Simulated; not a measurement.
System: CdO (Monteponite, Fm-3m), space group Fm-3m.

```yaml
crystal:
  lattice:
    - [0.00000, 2.34509, 2.34509]
    - [2.34509, 0.00000, 2.34509]
    - [2.34509, 2.34509, 0.00000]
  atoms:
    - { symbol: Cd, position: [0.00000, 0.00000, 0.00000] }
    - { symbol: O, position: [0.50000, 0.50000, 0.50000] }
```

Level of theory: DFT PBEsol, scalar-relativistic, plane waves, PAW. Run with cutoff 420 eV, 18×18×18 k-mesh, Methfessel-Paxton occupations, smearing width 0.2 eV, PAW set soft 2. With no gap, or one that is small against the smearing, the frequencies hang on the k mesh and the smearing, most of all near Kohn anomalies. A semilocal functional can close a gap that the real compound would have, so the metallic treatment may be an artefact of the level.

Patterns of degenerate modes are one choice out of their space.

Question: What does the calculation give for the vibrational modes at Γ?

2 atoms give 6 modes, of which three are translations at zero and 3 are optical. In the optical mode the centre of mass rests, so O takes the share M(Cd)/(M(O) + M(Cd)) = 88 % of the kinetic energy. The highest mode in this list at Γ lies at 253.2 cm⁻¹.

Modes at Γ, with each element's share of the kinetic energy:

| mode | frequency (cm⁻¹) | symmetry | Cd % | O % |
| --- | --- | --- | --- | --- |
| 1 | 0.0 | acoustic | 88 | 12 |
| 2 | 0.0 | acoustic | 88 | 12 |
| 3 | 0.0 | acoustic | 88 | 12 |
| 4 | 253.2 | T1u | 12 | 88 |
| 5 | 253.2 | T1u | 12 | 88 |
| 6 | 253.2 | T1u | 12 | 88 |

Displacements in mode 6 (253.2 cm⁻¹), the largest set to 1:
```
Cd1 -0.14  0.00  0.00
O2   1.00  0.00  0.00
```

Cost of the run (DFPT phonons, PBEsol, CdO, 2 atoms, k-mesh 18×18×18, cutoff 420 eV): 12 s of wall time on 4 threads of Arm Neoverse V2, shared host.

[Logs are printed without paths, hosts, clocks, repeated set-up lines and the standing remarks that a program may print on its own settings, such as how far it seeks lower states.]

[Hosts, paths, dates, database ids (printed as entryN), source tags and the programs' standing remarks are cut or masked in the printed files.]
